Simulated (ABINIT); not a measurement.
**SiO2 (Ama2): bands and cutoff in G0W0 with ABINIT**

Aim: raise bands and screening cutoff together for SiO2 (Ama2) and follow gap and time.

Calculated with ABINIT 10.8.3; LDA and many-body steps on it, plane waves.

This is a report of a sequence of runs, with most program output left out.

## Step 1: Set-up

The structure is orthorhombic, space group Ama2 (No. 40). The conventional cell has a = 8.277 Å, b = 8.809 Å, c = 4.962 Å, α = 90.00°, β = 90.00°, γ = 90.00°. Nearest to Si lie 4 O at 1.61 Å. Nearest to O lie 2 Si at 1.61 Å. Nearest to O lie 2 Si at 1.61 Å. Farther neighbours and most contacts between anions are not listed.

The cell and positions are those that the Materials Project relaxed with its own functionals (PBE, PBE+U or r2SCAN), kept fixed.

## Step 2: Empty states on the mesh, 1×2×2 mesh, 588 bands

This step: ABINIT 10.8.3; DFT, LDA, plane waves, norm-conserving pseudopotentials.

The sums over transitions need many empty states on a uniform mesh; this step solves for them.

run.abi reads:

```
acell 3*1.0 Angstrom
rprim 
  8.277060030000 0.000000000000 0.000000000000
  0.000000000000 4.404337970000 2.481015402100
  0.000000000000 -4.404337970000 2.481015402100
ntypat 2
znucl 14 8
natom 12
typat 1 1 1 1 2 2 2 2 2 2 2 2
xred 
  0.937329060000 0.668673480000 0.340236570000
  0.437329060000 0.340236570000 0.668673480000
  0.562670940000 0.668673480000 0.340236570000
  0.062670940000 0.340236570000 0.668673480000
  0.000000000000 0.603416780000 0.603416780000
  0.543319730000 0.031927880000 0.465325530000
  0.250000000000 0.261231990000 0.573612520000
  0.456680270000 0.465325530000 0.031927880000
  0.750000000000 0.573612520000 0.261231990000
  0.043319730000 0.465325530000 0.031927880000
  0.500000000000 0.603416780000 0.603416780000
  0.956680270000 0.031927880000 0.465325530000
pp_dirpath "pseudos"
pseudos "Si.upf, O.upf"
ecut 36
ngkpt 1 2 2
nshiftk 1
shiftk 0 0 0
kptopt 1
chksymbreak 0
iscf -2
irdden 1
istwfk *1
nband 588
nbdbuf 52
tolwfr 1e-09
nstep 60
prtvol 0
indata_prefix "in"
outdata_prefix "out"
tmpdata_prefix "tmp"
```

On the command line:

```bash
OMP_NUM_THREADS=2 mpirun -n 3 abinit run.abi > log
```

Run time: 6.6 min. Hardware: 3 MPI ranks of Arm Neoverse V2, shared host; peak memory 0.85 GiB.

Numbers from this step:

```
gap                                                           : 5.628 eV
k of the valence top                                          : 0, 0, 0
k of the conduction bottom                                    : 0, 0, 0
least direct gap                                              : 5.628 eV
k points computed                                             : 3
lowest point of the top converged band, above the valence top : 109.4260 eV
```

On this mesh the gap is 5.628 eV.

The density comes from a self-consistent run that is not shown.

## Step 3: Screening, 1×2×2 mesh, 131 bands, screening to 68.6 eV

The RPA dielectric matrix is built and inverted for each q.

This step: RPA screening on LDA, plane waves, norm-conserving pseudopotentials.

run.abi: that of step 2 with these lines changed.

```diff
@@ -30,10 +30,11 @@
 chksymbreak 0
-iscf -2
-irdden 1
 istwfk *1
-nband 588
-nbdbuf 52
-tolwfr 1e-09
-nstep 60
-prtvol 0
+occopt 1
+irdwfk 1
+optdriver 3
+nband 131
+ecuteps 2.52
+inclvkb 2
+awtr 1
+symchi 1
 indata_prefix "in"
```

On the command line:

```bash
OMP_NUM_THREADS=1 mpirun -n 8 abinit run.abi > log
```

Wall time 28 s (8 MPI ranks); peak memory 2.7 GiB; 3.7 min of CPU time.

This step gave:

| Property | Result |
| --- | --- |
| ε∞ with local fields, on this mesh, along the program's q direction | 2.151 |
| the same without local fields | 2.316 |
| plasma frequency | 22.09 eV |
| plane waves in the screening matrix | 245 |

Local fields lower ε∞ by 7 %. On a Γ-centred mesh this coarse the value itself is usually too large, while a short band sum pulls it down.

## Step 4: 131 bands, 68.6 eV

The self-energy is evaluated for the states that the input lists, and the levels follow from it, in one-shot runs by the linearised quasiparticle equation.

This step: G0W0 on LDA, plane waves, norm-conserving pseudopotentials.

run.abi: that of step 3 with these lines changed.

```diff
@@ -33,8 +33,19 @@
 irdwfk 1
-optdriver 3
+optdriver 4
 nband 131
+gwcalctyp 0
+ecutsigx 36
+symsigma 1
+nkptgw 3
+kptgw 
+  0.0000000000 0.0000000000 0.0000000000
+  0.0000000000 0.5000000000 0.0000000000
+  0.0000000000 0.5000000000 0.5000000000
+bdgw 
+  31 34
+  31 34
+  31 34
 ecuteps 2.52
-inclvkb 2
-awtr 1
-symchi 1
+irdscr 1
+ppmodel 1
 indata_prefix "in"
```

Elapsed: 5.1 s, on 8 MPI ranks; peak memory 1.6 GiB.

This step gave:

- G0W0 gap on the points computed: 8.623 eV
- starting gap on the mesh: 5.628 eV
- k of the valence top: 0, 0, 0
- k of the conduction bottom: 0, 0, 0
- Z at the valence top: 0.823
- Z at the conduction bottom: 0.883
- least direct G0W0 gap on the computed points: 8.623 eV

The gap on the mesh goes from 5.63 eV to 8.62 eV, a correction of +2.99 eV.

## Step 5: Screening, 1×2×2 mesh, 184 bands, screening to 90.6 eV

This step: RPA screening on LDA, plane waves, norm-conserving pseudopotentials.

run.abi: that of step 4 with these lines changed.

```diff
@@ -33,19 +33,8 @@
 irdwfk 1
-optdriver 4
-nband 131
-gwcalctyp 0
-ecutsigx 36
-symsigma 1
-nkptgw 3
-kptgw 
-  0.0000000000 0.0000000000 0.0000000000
-  0.0000000000 0.5000000000 0.0000000000
-  0.0000000000 0.5000000000 0.5000000000
-bdgw 
-  31 34
-  31 34
-  31 34
-ecuteps 2.52
-irdscr 1
-ppmodel 1
+optdriver 3
+nband 184
+ecuteps 3.33
+inclvkb 2
+awtr 1
+symchi 1
 indata_prefix "in"
```

Elapsed: 43 s, on 8 MPI ranks; peak memory 3.1 GiB; 5.7 min of CPU time.

This step gave:

| Quantity | Value |
| --- | --- |
| ε∞ with local fields, on this mesh, along the program's q direction | 2.155 |
| the same without local fields | 2.337 |
| plasma frequency | 22.09 eV |
| plane waves in the screening matrix | 357 |

## Step 6: 184 bands, 90.6 eV

This step: G0W0 on LDA, plane waves, norm-conserving pseudopotentials.

run.abi: that of step 5 with these lines changed.

```diff
@@ -33,8 +33,19 @@
 irdwfk 1
-optdriver 3
+optdriver 4
 nband 184
+gwcalctyp 0
+ecutsigx 36
+symsigma 1
+nkptgw 3
+kptgw 
+  0.0000000000 0.0000000000 0.0000000000
+  0.0000000000 0.5000000000 0.0000000000
+  0.0000000000 0.5000000000 0.5000000000
+bdgw 
+  31 34
+  31 34
+  31 34
 ecuteps 3.33
-inclvkb 2
-awtr 1
-symchi 1
+irdscr 1
+ppmodel 1
 indata_prefix "in"
```

Elapsed: 8.5 s, on 8 MPI ranks; peak memory 1.6 GiB.

Numbers from this step:

```
G0W0 gap on the points computed              : 8.603 eV
starting gap on the mesh                     : 5.628 eV
k of the valence top                         : 0, 0, 0
k of the conduction bottom                   : 0, 0, 0
Z at the valence top                         : 0.82
Z at the conduction bottom                   : 0.881
least direct G0W0 gap on the computed points : 8.603 eV
```

Against G0W0 in ABINIT (1×2×2 mesh, 131 bands, screening to 68.6 eV, Godby-Needs plasmon pole), the gap moves by −0.020 eV.

## Step 7: Screening, 1×2×2 mesh, 266 bands, screening to 120.8 eV

This step: RPA screening on LDA, plane waves, norm-conserving pseudopotentials.

run.abi: that of step 6 with these lines changed.

```diff
@@ -33,19 +33,8 @@
 irdwfk 1
-optdriver 4
-nband 184
-gwcalctyp 0
-ecutsigx 36
-symsigma 1
-nkptgw 3
-kptgw 
-  0.0000000000 0.0000000000 0.0000000000
-  0.0000000000 0.5000000000 0.0000000000
-  0.0000000000 0.5000000000 0.5000000000
-bdgw 
-  31 34
-  31 34
-  31 34
-ecuteps 3.33
-irdscr 1
-ppmodel 1
+optdriver 3
+nband 266
+ecuteps 4.44
+inclvkb 2
+awtr 1
+symchi 1
 indata_prefix "in"
```

Wall time 70 s (8 MPI ranks); peak memory 3.4 GiB; 9.3 min of CPU time.

This step gave:

* ε∞ with local fields, on this mesh, along the program's q direction: 2.140
* the same without local fields: 2.346
* plasma frequency: 22.09 eV
* plane waves in the screening matrix: 549

## Step 8: 266 bands, 120.8 eV

This step: G0W0 on LDA, plane waves, norm-conserving pseudopotentials.

run.abi: that of step 7 with these lines changed.

```diff
@@ -33,8 +33,19 @@
 irdwfk 1
-optdriver 3
+optdriver 4
 nband 266
+gwcalctyp 0
+ecutsigx 36
+symsigma 1
+nkptgw 3
+kptgw 
+  0.0000000000 0.0000000000 0.0000000000
+  0.0000000000 0.5000000000 0.0000000000
+  0.0000000000 0.5000000000 0.5000000000
+bdgw 
+  31 34
+  31 34
+  31 34
 ecuteps 4.44
-inclvkb 2
-awtr 1
-symchi 1
+irdscr 1
+ppmodel 1
 indata_prefix "in"
```

Elapsed: 19 s, on 8 MPI ranks; peak memory 2.1 GiB.

Numbers from this step:

```
G0W0 gap on the points computed              : 8.652 eV
starting gap on the mesh                     : 5.628 eV
k of the valence top                         : 0, 0, 0
k of the conduction bottom                   : 0, 0, 0
least direct G0W0 gap on the computed points : 8.652 eV
```

Against G0W0 in ABINIT (1×2×2 mesh, 184 bands, screening to 90.6 eV, Godby-Needs plasmon pole), the gap moves by +0.049 eV.

## Step 9: Screening, 1×2×2 mesh, 379 bands, screening to 157 eV

This step: RPA screening on LDA, plane waves, norm-conserving pseudopotentials.

run.abi: that of step 8 with these lines changed.

```diff
@@ -33,19 +33,8 @@
 irdwfk 1
-optdriver 4
-nband 266
-gwcalctyp 0
-ecutsigx 36
-symsigma 1
-nkptgw 3
-kptgw 
-  0.0000000000 0.0000000000 0.0000000000
-  0.0000000000 0.5000000000 0.0000000000
-  0.0000000000 0.5000000000 0.5000000000
-bdgw 
-  31 34
-  31 34
-  31 34
-ecuteps 4.44
-irdscr 1
-ppmodel 1
+optdriver 3
+nband 379
+ecuteps 5.77
+inclvkb 2
+awtr 1
+symchi 1
 indata_prefix "in"
```

Run time: 1.7 min. Hardware: 8 MPI ranks; peak memory 4 GiB; 14 min of CPU time.

This step gave:

- ε∞ with local fields, on this mesh, along the program's q direction: 2.137
- the same without local fields: 2.351
- plasma frequency: 22.09 eV
- plane waves in the screening matrix: 793

## Step 10: 379 bands, 157 eV

This step: G0W0 on LDA, plane waves, norm-conserving pseudopotentials.

run.abi: that of step 9 with these lines changed.

```diff
@@ -33,8 +33,19 @@
 irdwfk 1
-optdriver 3
+optdriver 4
 nband 379
+gwcalctyp 0
+ecutsigx 36
+symsigma 1
+nkptgw 3
+kptgw 
+  0.0000000000 0.0000000000 0.0000000000
+  0.0000000000 0.5000000000 0.0000000000
+  0.0000000000 0.5000000000 0.5000000000
+bdgw 
+  31 34
+  31 34
+  31 34
 ecuteps 5.77
-inclvkb 2
-awtr 1
-symchi 1
+irdscr 1
+ppmodel 1
 indata_prefix "in"
```

Wall time 50 s (8 MPI ranks); peak memory 3.1 GiB.

Numbers from this step:

* G0W0 gap on the points computed: 8.734 eV
* starting gap on the mesh: 5.628 eV
* k of the valence top: 0, 0, 0
* k of the conduction bottom: 0, 0, 0
* least direct G0W0 gap on the computed points: 8.734 eV

Against G0W0 in ABINIT (1×2×2 mesh, 266 bands, screening to 120.8 eV, Godby-Needs plasmon pole), the gap moves by +0.082 eV.

## Step 11: Screening, 1×2×2 mesh, 536 bands, screening to 201.4 eV

This step: RPA screening on LDA, plane waves, norm-conserving pseudopotentials.

run.abi: that of step 10 with these lines changed.

```diff
@@ -33,19 +33,8 @@
 irdwfk 1
-optdriver 4
-nband 379
-gwcalctyp 0
-ecutsigx 36
-symsigma 1
-nkptgw 3
-kptgw 
-  0.0000000000 0.0000000000 0.0000000000
-  0.0000000000 0.5000000000 0.0000000000
-  0.0000000000 0.5000000000 0.5000000000
-bdgw 
-  31 34
-  31 34
-  31 34
-ecuteps 5.77
-irdscr 1
-ppmodel 1
+optdriver 3
+nband 536
+ecuteps 7.4
+inclvkb 2
+awtr 1
+symchi 1
 indata_prefix "in"
```

Wall time 3 min (8 MPI ranks); peak memory 5.5 GiB; 24 min of CPU time.

Numbers from this step:

```yaml
eps_infinity_with_local_fields_on_this_mesh_along_the_program_s_q_direction: 2.134
the_same_without_local_fields: 2.352
plasma_frequency: 22.09 eV
plane_waves_in_the_screening_matrix: 1141
```

## Step 12: 536 bands, 201.4 eV

This step: G0W0 on LDA, plane waves, norm-conserving pseudopotentials.

run.abi: that of step 11 with these lines changed.

```diff
@@ -33,8 +33,19 @@
 irdwfk 1
-optdriver 3
+optdriver 4
 nband 536
+gwcalctyp 0
+ecutsigx 36
+symsigma 1
+nkptgw 3
+kptgw 
+  0.0000000000 0.0000000000 0.0000000000
+  0.0000000000 0.5000000000 0.0000000000
+  0.0000000000 0.5000000000 0.5000000000
+bdgw 
+  31 34
+  31 34
+  31 34
 ecuteps 7.4
-inclvkb 2
-awtr 1
-symchi 1
+irdscr 1
+ppmodel 1
 indata_prefix "in"
```

It took 2.3 min on 8 MPI ranks; peak memory 5.4 GiB.

Numbers from this step:

| Item | Value |
| --- | --- |
| G0W0 gap on the points computed | 8.811 eV |
| starting gap on the mesh | 5.628 eV |
| k of the valence top | 0, 0, 0 |
| k of the conduction bottom | 0, 0, 0 |
| least direct G0W0 gap on the computed points | 8.811 eV |

Against G0W0 in ABINIT (1×2×2 mesh, 379 bands, screening to 157 eV, Godby-Needs plasmon pole), the gap moves by +0.077 eV.

## Step 13: The runs together

Times are wall times on 8 MPI ranks of Arm Neoverse V2, shared host, good to a factor of about two. A run's time includes the screening step that it read.

```tsv
run	mesh	bands	screening cutoff (eV)	DFT gap (eV)	gap on the mesh (eV)	direct (eV)	ε∞ used	time
131 bands, 68.6 eV	1×2×2	131	68.6	5.628	8.623	8.623	2.15	33 s
184 bands, 90.6 eV	1×2×2	184	90.6	5.628	8.603	8.603	2.15	51 s
266 bands, 120.8 eV	1×2×2	266	120.8	5.628	8.652	8.652	2.14	89 s
379 bands, 157 eV	1×2×2	379	157	5.628	8.734	8.734	2.14	2.6 min
536 bands, 201.4 eV	1×2×2	536	201.4	5.628	8.811	8.811	2.13	5.3 min
```

## Step 14: What came out

- 131 bands, 68.6 eV: 8.623 eV
- 184 bands, 90.6 eV: 8.603 eV
- 266 bands, 120.8 eV: 8.652 eV
- 379 bands, 157 eV: 8.734 eV
- 536 bands, 201.4 eV: 8.811 eV
- known limits: not at the basis limit; coarse k mesh

What this shows: From the first rung to the last the gap moves by +0.19 eV for 9.5 times the time. The 1×2×2 mesh is coarse for this cell, which bears on the long-range parts of exchange and screening.

[Paths, hosts, dates, memory and timing lines, banners, echoed tables and standing remarks are left out of the program output.]

[Logs are printed without paths, hosts, clocks, repeated set-up lines and the standing remarks that a program may print on its own settings, such as how far it seeks lower states.]

[Runs of the session that timed out or met a known fault of the program may be left out.]

[Hosts, paths, dates, database ids (printed as entryN), source tags and the programs' standing remarks are cut or masked in the printed files.]

[G0W0 gaps are taken among the corrected bands and points alone; a level outside them can change the order at an edge.]

[Where the unnamed code stands beside ABINIT at settings called matched, ABINIT's density can come from a denser mesh and the files from another edition; pairs whose starting gaps differed by over 0.03 eV were left out, so agreement reads better than it is.]
